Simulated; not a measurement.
## Charge state 0 of P_B in BP (F-43m)

Wanted: the geometry of P_B at charge 0 in BP (F-43m), and the states that it brings. We take a cell of 54 host atoms with 1 B taken out and 1 P put in.

Method: plane-wave PAW DFT, r2SCAN; relaxation and single points of a defect supercell.

**1. The structure**

The cell holds 54 atoms: 26 B and 28 P. Its edges and angles: a = 9.623 Å, b = 9.623 Å, c = 9.623 Å, α = 60.0°, β = 60.0°, γ = 60.0°. It derives from BP (space group F-43m). Nearest the centre at fractional (0.667, 0.333, 0.667): P47 at 0.00 Å, P22 at 1.96 Å, P40 at 1.96 Å, P24 at 1.96 Å, P28 at 1.96 Å, B41 at 3.21 Å, B35 at 3.21 Å, B29 at 3.21 Å.

As a file:

```xyz
54
Lattice="0.0000 6.8046 6.8046 6.8046 0.0000 6.8046 6.8046 6.8046 0.0000" Properties=species:S:1:pos:R:3 pbc="T T T"
B     0.0000    0.0000    0.0000
P     3.4023    3.4023    3.4023
B     2.2682    2.2682    0.0000
P     5.6705    5.6705    3.4023
B     4.5364    4.5364    0.0000
P     7.9386    7.9386    3.4023
B     2.2682    0.0000    2.2682
P     5.6705    3.4023    5.6705
B     4.5364    2.2682    2.2682
P     7.9386    5.6705    5.6705
B     6.8046    4.5364    2.2682
P    10.2068    7.9386    5.6705
B     4.5364    0.0000    4.5364
P     7.9386    3.4023    7.9386
B     6.8046    2.2682    4.5364
P    10.2068    5.6705    7.9386
B     9.0727    4.5364    4.5364
P    12.4750    7.9386    7.9386
B     0.0000    2.2682    2.2682
P     3.4023    5.6705    5.6705
B     2.2682    4.5364    2.2682
P     5.6705    7.9386    5.6705
B     4.5364    6.8046    2.2682
P     7.9386   10.2068    5.6705
B     2.2682    2.2682    4.5364
P     5.6705    5.6705    7.9386
B     4.5364    4.5364    4.5364
P     7.9386    7.9386    7.9386
B     6.8046    6.8046    4.5364
P    10.2068   10.2068    7.9386
B     4.5364    2.2682    6.8046
P     7.9386    5.6705   10.2068
B     6.8046    4.5364    6.8046
P    10.2068    7.9386   10.2068
B     9.0727    6.8046    6.8046
P    12.4750   10.2068   10.2068
B     0.0000    4.5364    4.5364
P     3.4023    7.9386    7.9386
B     2.2682    6.8046    4.5364
P     5.6705   10.2068    7.9386
B     4.5364    9.0727    4.5364
P     7.9386   12.4750    7.9386
B     2.2682    4.5364    6.8046
P     5.6705    7.9386   10.2068
B     4.5364    6.8046    6.8046
P     7.9386   10.2068   10.2068
P     6.8046    9.0727    6.8046
P    10.2068   12.4750   10.2068
B     4.5364    4.5364    9.0727
P     7.9386    7.9386   12.4750
B     6.8046    6.8046    9.0727
P    10.2068   10.2068   12.4750
B     9.0727    9.0727    9.0727
P    12.4750   12.4750   12.4750
```

The host's dielectric constants go in as inputs: 9.31 for the electrons alone, 9.42 with the ions, computed on the host (DFPT, PBEsol, on the r2SCAN cell), and a cell off the functional's own equilibrium shifts the ionic part.

The cell's shortest repeat is 9.6 Å.

The run is spin-polarised, with the moment locked to 2 μB.

**2. Relaxation, r2SCAN**

Each atom starts 0.05 Å or so off its site in a random direction: a symmetric start keeps its symmetry, and would miss off-centre moves and Jahn–Teller distortions. Forces are taken on a 2×2×2 shifted mesh. The moment is locked at 2 μB to get this spin state; other moments, where tried, are runs of their own.

The input, q0_M2.relax/input.yaml:

```yaml
crystal:
  lattice:
    - [0.0, 2.26818541, 2.26818541]
    - [2.26818541, 0.0, 2.26818541]
    - [2.26818541, 2.26818541, 0.0]
  atoms:
    - { symbol: B, position: [0.0, 0.0, 0.0] }
    - { symbol: P, position: [0.75, 0.75, 0.75] }
  supercell: [3, 3, 3]
  defects: [{ substitution: { at: 46, symbol: P } }]
basis:
  ecutwfc: 500
  xc_grid: 2
hamiltonian:
  xc: r2scan
  pseudopotentials: { kind: paw, paw: { folder: soft_1 } }
kpoints:
  mp_grid: { grid: [2, 2, 2], shift: [0.5, 0.5, 0.5] }
magnetization:
  spin_polarized: true
  initial_magnetization: 2
  spin_locking: { lock_magnetization: hard }
scf:
  occupations: { method: fixed }
  max_iter: 100
output:
  forces: true
  charged_corrections: { epsilon: 9.31, static_epsilon: 9.42 }
relax:
  f_tol: 0.02
  max_steps: 80
  random_displacement: { amplitude: 0.05, seed: 5106 }
checkpoint:
  write: "../q0_M2.relax.run"
  compress: false
  write_wavefunctions: true
  write_every: 100000
```

Started as:

```bash
> dft run input.yaml --threads 4 --pin off --max-ram 7536MiB --backend cpu --events-out ev --progress --plain --runs-dir out
```

Numbers of over 12 decimals in the logs are rounded to 6 here.

Log:

```text
[... repeated set-up lines and file paths are left out, and long positions are rounded to six places ...]
Warning: This run holds its total moment fixed (magnetization.spin_locking.lock_magnetization: hard) and mixes its density by anderson or broyden (scf.mixing.algorithm, typed or taken by auto). [...]
Engine: dft, aarch64-unknown-linux-gnu
Pseudopotentials: kind: paw
Pseudopotential: B, paw, valence charge 3, recommended cutoff 500 eV (meta_gga), soft_1/B.paw
Pseudopotential: P, paw, valence charge 5, recommended cutoff 500 eV (meta_gga), soft_1/P.paw
Functional definition: r2SCAN
  parameter k0 = 0.174
  parameter k1 = 0.065
  parameter a1 = 4.9479
  exchange = r2scan_x(k0 = k0, k1 = k1, a1 = a1)
  correlation = r2scan_c
Crystal: 54 atoms, lattice volume = 630.129 Å³
Basis set: ecut = 500 eV, 16049 PW (Γ), exchange–correlation on 144×144×144 points (8 copies of the dense FFT grid, shifted against one another)
Bands: 164, of which v1, the nominal top of the filled ones, is band 109 counted from 1 (108 counted from 0)
Symmetry: 1 space group operations
k-points: 4 of 8 (time reversal used)
Non-local potential: B, projectors of the file, l = 0: 2, l = 1: 2, l = 2: 1
Non-local potential: P, projectors of the file, l = 0: 2, l = 1: 2, l = 2: 1
PAW form: soft (Blöchl's): semilocal exchange-correlation on the pseudo side does not see the compensation charge
PAW frozen core: B, regenerated for the run's functional (the file was generated under x = pbe(κ = 0.804, μ = 0.219515), c = pbe(β = 0.066725))
PAW frozen core: P, regenerated for the run's functional (the file was generated under x = pbe(κ = 0.804, μ = 0.219515), c = pbe(β = 0.066725))
PAW one-centre angular grid: B, 302 points (default); XC on 223 of its mesh's 2233 points in the sphere
PAW one-centre angular grid: P, 302 points (default); XC on 160 Gauss nodes
Initial density: superposition of atomic densities (chi_scale 0.1, normalization cell)
Starting moments: Σ|m| = 2 μB on 54 of 54 sites
Initial wavefunctions: pseudopotential atomic-orbital guess
Functional: x = r2scan, c = r2scan; τ floored in thin density (d = 2e-4 eV/Å³)
SCF iter   1: F=—  HF=-25355.436465 eV  |F-HF|=—  |Δ(HF+E_count)|=         —  Δρ=4.31e-2 (↑4.20e-2 ↓4.31e-2)  dr2=5.03e1  dr2_τ=1.40e0  dr2_m=1.28e-2  M=2.000 μB ∫|m|=2.000 μB  β_m=1.20  ethr=3.10e-3  ⟨swp⟩=7.2  Hψ=5064  notcnv=0  defer=406
preconditioner: auto → Resta (q_TF=auto, 2.286 Å⁻¹)  ε∞=4.5  [insulator: Δε(μ)=0.021 eV  Ē_g=11.685 eV  n_scr=136 (ndim 8)  ℏωp=21.8 eV  f_vac=0.000  ε∞_Penn≈4.5]
spin=Collinear: Resta preconditioning applied to the charge; magnetization (m = ρ↑ − ρ↓) channel mixes plain (no charge-response kernel on spin).
SCF iter   2: F=—  HF=-25348.842228 eV  |F-HF|=—  |Δ(HF+E_count)|=    6.59e0  Δρ=2.95e-2 (↑2.94e-2 ↓2.95e-2)  dr2=2.21e1  dr2_τ=5.06e-2  dr2_m=1.30e-3  M=2.000 μB ∫|m|=2.005 μB  β_m=1.20  ethr=3.10e-3  ⟨swp⟩=3.4  Hψ=2089  notcnv=0  defer=417  κ⁻¹=1.0e0(r=1)
SCF iter   3: F=—  HF=-25345.641752 eV  |F-HF|=—  |Δ(HF+E_count)|=    3.20e0  Δρ=1.08e-2 (↑1.08e-2 ↓1.08e-2)  dr2=2.73e0  dr2_τ=1.07e-2  dr2_m=2.12e-4  M=2.000 μB ∫|m|=2.031 μB  β_m=1.20  ethr=3.10e-3  ⟨swp⟩=3.5  Hψ=1882  notcnv=0  defer=416  κ⁻¹=6.1e-2(r=2)
SCF iter   4: F=—  HF=-25345.506172 eV  |F-HF|=—  |Δ(HF+E_count)|=   1.36e-1  Δρ=5.25e-3 (↑5.25e-3 ↓5.25e-3)  dr2=7.59e-1  dr2_τ=2.11e-3  dr2_m=1.81e-4  M=2.000 μB ∫|m|=2.029 μB  β_m=1.20  ethr=1.25e-3  ⟨swp⟩=2.2  Hψ=1449  notcnv=0  defer=418  κ⁻¹=9.0e-3(r=3)
SCF iter   5: F=—  HF=-25345.475019 eV  |F-HF|=—  |Δ(HF+E_count)|=   3.12e-2  Δρ=1.15e-3 (↑1.15e-3 ↓1.08e-3)  dr2=4.34e-2  dr2_τ=4.79e-4  dr2_m=1.48e-4  M=2.000 μB ∫|m|=2.020 μB  β_m=1.20  ethr=3.48e-4  ⟨swp⟩=4.2  Hψ=1906  notcnv=0  defer=424  κ⁻¹=1.5e-4(r=4)
SCF iter   6: F=—  HF=-25345.478022 eV  |F-HF|=—  |Δ(HF+E_count)|=   3.00e-3  Δρ=7.66e-4 (↑7.17e-4 ↓7.66e-4)  dr2=1.13e-2  dr2_τ=9.07e-5  dr2_m=6.59e-5  M=2.000 μB ∫|m|=2.028 μB  β_m=1.20  ethr=1.99e-5  ⟨swp⟩=4.4  Hψ=1974  notcnv=0  defer=424  κ⁻¹=1.1e-4(r=5)
SCF iter   7: F=—  HF=-25345.480988 eV  |F-HF|=—  |Δ(HF+E_count)|=   2.97e-3  Δρ=3.80e-4 (↑3.70e-4 ↓3.80e-4)  dr2=1.77e-3  dr2_τ=4.72e-5  dr2_m=9.52e-6  M=2.000 μB ∫|m|=2.026 μB  β_m=1.20  ethr=5.20e-6  ⟨swp⟩=3.0  Hψ=1958  notcnv=0  defer=424  κ⁻¹=2.6e-5(r=6)
SCF iter   8: F=—  HF=-25345.481728 eV  |F-HF|=—  |Δ(HF+E_count)|=   7.40e-4  Δρ=1.87e-4 (↑1.87e-4 ↓1.81e-4)  dr2=3.86e-4  dr2_τ=8.62e-6  dr2_m=3.27e-6  M=2.000 μB ∫|m|=2.024 μB  β_m=1.20  ethr=8.13e-7  ⟨swp⟩=2.0  Hψ=2099  notcnv=0  defer=424  κ⁻¹=8.5e-6(r=7)
SCF iter   9: F=—  HF=-25345.482034 eV  |F-HF|=—  |Δ(HF+E_count)|=   3.06e-4  Δρ=3.76e-5 (↑3.36e-5 ↓3.76e-5)  dr2=2.29e-5  dr2_τ=2.55e-7  dr2_m=1.54e-6  M=2.000 μB ∫|m|=2.025 μB  β_m=1.20  ethr=1.77e-7  ⟨swp⟩=2.1  Hψ=1748  notcnv=0  defer=424  κ⁻¹=1.5e-6(r=8)
SCF iter  10: F=—  HF=-25345.482047 eV  |F-HF|=—  |Δ(HF+E_count)|=   1.31e-5  Δρ=1.51e-5 (↑1.33e-5 ↓1.51e-5)  dr2=5.61e-6  dr2_τ=1.59e-7  dr2_m=1.83e-7  M=2.000 μB ∫|m|=2.025 μB  β_m=1.20  ethr=4.59e-9  ⟨swp⟩=5.8  Hψ=4553  notcnv=0  κ⁻¹=3.1e-7(r=8)
SCF iter  11: F=-25345.482044 eV  HF=-25345.482046 eV  |F-HF|=1.41e-6  |Δ(HF+E_count)|=   1.19e-6  Δρ=7.41e-6 (↑7.41e-6 ↓6.80e-6)  dr2=1.38e-6  dr2_τ=4.98e-8  dr2_m=1.64e-8  M=2.000 μB ∫|m|=2.025 μB  ethr=2.57e-9  ⟨swp⟩=4.6  Hψ=3684  notcnv=0
SCF 1 converged in 11 iterations: F = -25345.482044 eV  dr2 = 1.38e-6
  greatest PAW one-centre occupation: 0.784 electrons in one spin orbital (limit 2), on the P atom at site 23 (counted from 0), in its partial waves of l = 0
relax step   1: F+E_penalty+E_count = -25345.48204449 eV  Δ(F+E_penalty+E_count) = +0.000e0 eV  max|allowed force component| = 4.731e0 eV/Å  Δτ_max = 0.0000 Å  (11 SCF iters, dr2 threshold 1.00e-5 eV, accepted)
[... the SCF cycles and remarks between the steps are left out from here to the last step ...]
relax step   2: F+E_penalty+E_count = -25348.29393756 eV  Δ(F+E_penalty+E_count) = -2.812e0 eV  max|allowed force component| = 1.311e0 eV/Å  Δτ_max = 0.1900 Å  (8 SCF iters, dr2 threshold 1.00e-4 eV, accepted)
relax step   3: F+E_penalty+E_count = -25348.78988496 eV  Δ(F+E_penalty+E_count) = -4.959e-1 eV  max|allowed force component| = 2.878e-1 eV/Å  Δτ_max = 0.1149 Å  (8 SCF iters, dr2 threshold 1.00e-4 eV, accepted)
relax step   4: F+E_penalty+E_count = -25348.76455666 eV  Δ(F+E_penalty+E_count) = +2.533e-2 eV  max|allowed force component| = 7.151e-1 eV/Å  Δτ_max = 0.0970 Å  (9 SCF iters, dr2 threshold 5.18e-6 eV, rejected (line search))
relax step   5: F+E_penalty+E_count = -25348.80694795 eV  Δ(F+E_penalty+E_count) = -1.706e-2 eV  max|allowed force component| = 7.525e-2 eV/Å  Δτ_max = 0.0337 Å  (11 SCF iters, accepted)
relax step   6: F+E_penalty+E_count = -25348.79975398 eV  Δ(F+E_penalty+E_count) = +7.194e-3 eV  max|allowed force component| = 2.078e-1 eV/Å  Δτ_max = 0.0512 Å  (12 SCF iters, rejected (line search))
relax step   7: F+E_penalty+E_count = -25348.80860295 eV  Δ(F+E_penalty+E_count) = -1.655e-3 eV  max|allowed force component| = 1.627e-2 eV/Å  Δτ_max = 0.0177 Å  (11 SCF iters, accepted)
relax step   8: F+E_penalty+E_count = -25348.80864575 eV  Δ(F+E_penalty+E_count) = -4.279e-5 eV  max|allowed force component| = 7.447e-3 eV/Å  Δτ_max = 0.0018 Å  (7 SCF iters, accepted)
relax step   9: F+E_penalty+E_count = -25348.80865454 eV  Δ(F+E_penalty+E_count) = -8.792e-6 eV  max|allowed force component| = 4.553e-3 eV/Å  Δτ_max = 0.0007 Å  (6 SCF iters, accepted)
SCF iter   1: F=—  HF=-25348.808656 eV  |F-HF|=—  |Δ(HF+E_count)|=         —  Δρ=2.09e-5 (↑2.09e-5 ↓1.31e-5)  dr2=5.78e-6  dr2_τ=5.50e-7  dr2_m=6.36e-7  M=2.000 μB ∫|m|=2.051 μB  β_m=1.20  ethr=1.87e-8  ⟨swp⟩=5.1  Hψ=2618  notcnv=0  defer=424
SCF iter   2: F=—  HF=-25348.808660 eV  |F-HF|=—  |Δ(HF+E_count)|=   4.65e-6  Δρ=1.42e-5 (↑1.42e-5 ↓1.01e-5)  dr2=4.16e-6  dr2_τ=5.45e-9  dr2_m=9.46e-8  M=2.000 μB ∫|m|=2.051 μB  β_m=1.20  ethr=2.65e-9  ⟨swp⟩=2.0  Hψ=2248  notcnv=0  defer=424  κ⁻¹=1.0e0(r=1)
SCF iter   3: F=—  HF=-25348.808660 eV  |F-HF|=—  |Δ(HF+E_count)|=   3.94e-8  Δρ=7.45e-6 (↑7.05e-6 ↓7.45e-6)  dr2=1.54e-6  dr2_τ=1.84e-9  dr2_m=1.99e-9  M=2.000 μB ∫|m|=2.051 μB  β_m=1.20  ethr=1.91e-9  ⟨swp⟩=2.1  Hψ=1803  notcnv=0  defer=424  κ⁻¹=2.9e-1(r=2)
SCF iter   4: F=—  HF=-25348.808660 eV  |F-HF|=—  |Δ(HF+E_count)|=   1.73e-7  Δρ=3.53e-6 (↑2.19e-6 ↓3.53e-6)  dr2=1.43e-7  dr2_τ=9.84e-10  dr2_m=1.64e-8  M=2.000 μB ∫|m|=2.051 μB  β_m=1.20  ethr=7.07e-10  ⟨swp⟩=2.5  Hψ=1806  notcnv=0  defer=424  κ⁻¹=2.7e-2(r=3)
SCF iter   5: F=—  HF=-25348.808660 eV  |F-HF|=—  |Δ(HF+E_count)|=   1.36e-7  Δρ=1.41e-6 (↑1.41e-6 ↓1.30e-6)  dr2=3.68e-8  dr2_τ=1.10e-10  dr2_m=6.86e-10  M=2.000 μB ∫|m|=2.051 μB  β_m=1.20  ethr=4.59e-11  ⟨swp⟩=5.4  Hψ=4444  notcnv=0  κ⁻¹=3.8e-3(r=4)
SCF iter   6: F=—  HF=-25348.808660 eV  |F-HF|=—  |Δ(HF+E_count)|=   1.45e-8  Δρ=5.89e-7 (↑5.09e-7 ↓5.89e-7)  dr2=5.46e-9  dr2_τ=2.95e-11  dr2_m=2.79e-10  M=2.000 μB ∫|m|=2.051 μB  β_m=1.20  ethr=1.69e-11  ⟨swp⟩=3.6  Hψ=3097  notcnv=0  κ⁻¹=1.2e-3(r=5)
SCF iter   7: F=-25348.808660 eV  HF=-25348.808660 eV  |F-HF|=1.46e-10  |Δ(HF+E_count)|=   3.20e-9  Δρ=2.54e-7 (↑2.54e-7 ↓2.40e-7)  dr2=1.44e-9  dr2_τ=5.36e-12  dr2_m=4.18e-11  M=2.000 μB ∫|m|=2.051 μB  ethr=2.50e-12  ⟨swp⟩=3.2  Hψ=2961  notcnv=0
SCF 10 converged in 7 iterations: F = -25348.808660 eV  dr2 = 1.44e-9
relax step  10: F+E_penalty+E_count = -25348.80866010 eV  Δ(F+E_penalty+E_count) = -5.563e-6 eV  max|allowed force component| = 1.414e-3 eV/Å  Δτ_max = 0.0009 Å  (7 SCF iters, accepted)
NSCF: frozen V_eff on 4 k-points
the band table was solved once a step of the walk had ended and its energy, with any forces and stress, was formed, with the checks that follow a solve (7877 applications of the Hamiltonian). They found nothing against the state; [...]
iter 1 solved again at ethr=1.00e-12 eV; its pass at ethr=3.10e-3 eV (dr2=1.45e-9 eV) is discarded
SCF iter   1: F=—  HF=-25348.808660 eV  |F-HF|=—  |Δ(HF+E_count)|=         —  Δρ=2.53e-7 (↑2.53e-7 ↓2.41e-7)  dr2=1.45e-9  dr2_τ=5.38e-12  dr2_m=4.27e-11  M=2.000 μB ∫|m|=2.051 μB  β_m=1.20  ethr=1.00e-12  ⟨swp⟩=2.6  Hψ=4461  notcnv=0
SCF iter   2: F=-25348.808660 eV  HF=-25348.808660 eV  |F-HF|=1.31e-10  |Δ(HF+E_count)|=  3.13e-10  Δρ=1.83e-7 (↑1.78e-7 ↓1.83e-7)  dr2=8.51e-10  dr2_τ=2.74e-12  dr2_m=5.42e-12  M=2.000 μB ∫|m|=2.051 μB  ethr=1.00e-12  ⟨swp⟩=2.0  Hψ=2101  notcnv=0
SCF 11 converged in 2 iterations: F = -25348.808660 eV  dr2 = 8.51e-10
NSCF: frozen V_eff on 4 k-points
the band table was solved once a step of the walk had ended and its energy, with any forces and stress, was formed, with the checks that follow a solve (4916 applications of the Hamiltonian). They found nothing against the state; [...]
SCF converged after 2 iterations
Stability not checked: this state was not tested for a lower state beside it, because the mixer in use, unlike msr1, does not test its closes by its own steps (another_mixer; see scf.mixing.algorithm and scf.lower_state_search)
Magnetization: 2.0000 μB (110.0000 up, 108.0000 down)
Absolute magnetization: 2.0536 μB (∫|ρ↑−ρ↓|, with the PAW one-centre terms)
Spin contamination: 0.0049 ħ² per cell (⟨S²⟩ above its minimum at these occupations)
Per-site moments (μB) at R_I (Å): [(0.00490642, 0.808153), (0.00961319, 0.804005), (0.00558718, 0.808902), [... 51 left out ...]
Free energy (F): -25348.808660 eV
Harris-Foulkes:  -25348.808660 eV  (|F-HF|=1.31e-10)
Internal energy: -25348.808660 eV  (E = F + TS)
E sigma→0 (E₀):  -25348.808660 eV
Fermi energy:    11.037010 (↑ 11.248076, ↓ 9.099487) eV
--- Per-component energies (eV) ---
  E_band       = 545.751789
  E_kinetic    = 3298.230058
  E_local      = -1630.794745  (includes V_loc(G=0)·N_el)
  E_nonlocal   = 1074.018084
  E_hartree    = 463.921104
  E_xc         = -2783.825463
  E_vxc        = -2977.209820  (∫ρ·V_xc dr)
  E_paw        = -17918.749501  (= ΣΔE_a)
  E_vpaw       = -281.524265  (= ΣTr[D̂ρ^β])
  E_aug_tail   = 0.000007  (compensation charges beyond the density's cutoff)
  E_vtau       = 135.190264  (kinetic-family band-sum trace: ∫τ·v_τ [+ j·A + Jᵃ·Aᵃ] dr)
  E_ewald      = -7848.585123
  E_core_change = -3.023081  (= ΣΔE_core)
  E_smearing   = -0.000000  (= −TS)
  E_closure    = 0.000000  (closes the sum)
  Σ components = -25348.808660   (vs F -25348.808660, Δ=0.00e0)
--- Forces (eV/Å), atoms counted from 1 ---
  atom   1  B     -0.00002651     0.00032232    -0.00013017
  atom   2  P      0.00021050    -0.00054341    -0.00035857
  [... 19 atoms left out ...]
  atom  22  P     -0.00000719    -0.00114129    -0.00082234
  [... 1 atom left out ...]
  atom  24  P      0.00023941    -0.00133288     0.00119952
  atom  25  B     -0.00008636     0.00026982     0.00006705
  [... 2 atoms left out ...]
  atom  28  P      0.00089910    -0.00016671    -0.00000341
  atom  29  B     -0.00009186    -0.00026449     0.00062200
  [... 5 atoms left out ...]
  atom  35  B     -0.00037020     0.00012960     0.00021843
  [... 4 atoms left out ...]
  atom  40  P     -0.00005382    -0.00037351     0.00029411
  atom  41  B     -0.00011671     0.00014611    -0.00016029
  [... 3 atoms left out ...]
  atom  45  B      0.00025681    -0.00048000    -0.00019536
  [... 1 atom left out ...]
  atom  47  P      0.00002051     0.00141795    -0.00063810
  [... 7 atoms left out ...]
  max |Σ_I F_I| component: 3.59e-3 eV/Å
--- Band table (eV; the first three rows and the last of 8) ---
  k-point 0 ↑: bands = ["-7.1148", "-6.0923", "-5.5410", "-5.2721", [... 156 left out ...] "15.7610", "15.7627", "16.6924", "16.7971"]
  k-point 1 ↑: bands = ["-6.8829", "-6.3159", "-5.9493", "-5.5808", [... 156 left out ...] "15.7588", "15.8518", "15.8919", "15.9214"]
  [... further k-points left out ...]
--- Relaxed structure (10 steps of the walk, 8 accepted, 0 SCFs on fresh bases) ---
  F+E_penalty+E_count = -25348.80866010 eV   max|allowed force component| = 1.414e-3 eV/Å
  atoms:
    - { symbol: B, position: [0.001006, -0.000425, -0.000196] }
    - { symbol: P, position: [0.250717, 0.249627, 0.250247] }
    [... 19 atoms left out ...]
    - { symbol: P, position: [0.574840, 0.239938, 0.572976] }
    [... 1 atom left out ...]
    - { symbol: P, position: [0.576162, 0.241097, 0.940972] }
    - { symbol: B, position: [0.331008, 0.333573, 0.001576] }
    [... 2 atoms left out ...]
    - { symbol: P, position: [0.576158, 0.607930, 0.574146] }
    - { symbol: B, position: [0.330769, 0.333948, 0.666988] }
    [... 5 atoms left out ...]
    - { symbol: B, position: [0.331002, 0.668555, 0.666606] }
    [... 4 atoms left out ...]
    - { symbol: P, position: [0.941716, 0.241340, 0.574393] }
    - { symbol: B, position: [0.668485, -0.003718, 0.667008] }
    [... 3 atoms left out ...]
    - { symbol: B, position: [0.668487, 0.333972, 0.329314] }
    [... 1 atom left out ...]
    - { symbol: P, position: [0.666818, 0.336967, 0.669918] }
    [... 7 atoms left out ...]
```

It took 19 min on 4 threads of Arm Neoverse N1, shared host; peak memory 3.5 GiB.

The steps of the relaxation:

```tsv
step	energy less that of the first step (eV)	largest force component (eV/Å)
1	0.0000	4.7315
2	-2.8119	1.3114
3	-3.3078	0.2878
4	-3.2825	0.7151
5	-3.3249	0.0753
6	-3.3177	0.2078
7	-3.3266	0.0163
8	-3.3266	0.0074
9	-3.3266	0.0046
10	-3.3266	0.0014
```

Relaxation steps 4, 6 were tried and not accepted.

The atoms that moved most (Å, from the sites as typed, ahead of the random displacement, the mean shift of all atoms taken out):

```tsv
atom	dx	dy	dz	length
P22	-0.135	-0.130	-0.130	0.228
P24	0.109	0.114	-0.114	0.195
P28	0.109	-0.114	0.114	0.195
P40	-0.116	0.107	0.107	0.191
P47	0.051	0.021	0.022	0.059
B37	-0.009	0.020	-0.020	0.029
B51	-0.009	-0.020	0.020	0.029
B45	-0.019	-0.017	0.013	0.028
```

The largest force component ends at 0.0014 eV/Å, within the tolerance of 0.02 eV/Å. The energy fell by 3.33 eV, counted from the randomly displaced start.

Neighbours of P47 at the end:

```tsv
atom	distance (Å)
P28	2.130
P24	2.130
P40	2.161
P22	2.247
B53	3.184
B43	3.184
B11	3.200
B35	3.212
B25	3.212
B51	3.236
B37	3.237
B9	3.255
B5	3.256
B29	3.263
```

(Continued in part 2 of 2.)

[Logs are printed without paths, hosts, clocks, repeated set-up lines and the standing remarks that a program may print on its own settings, such as how far it seeks lower states.]

[Hosts, paths, dates, database ids (printed as entryN), source tags and the programs' standing remarks are cut or masked in the printed files.]

[A defect's name tells the site on which it was built; relaxed atoms can leave that site.]

[For some hosts the program warned that the k-mesh of the response run may be too coarse for force constants and the static dielectric constant; such warnings are not shown here.]
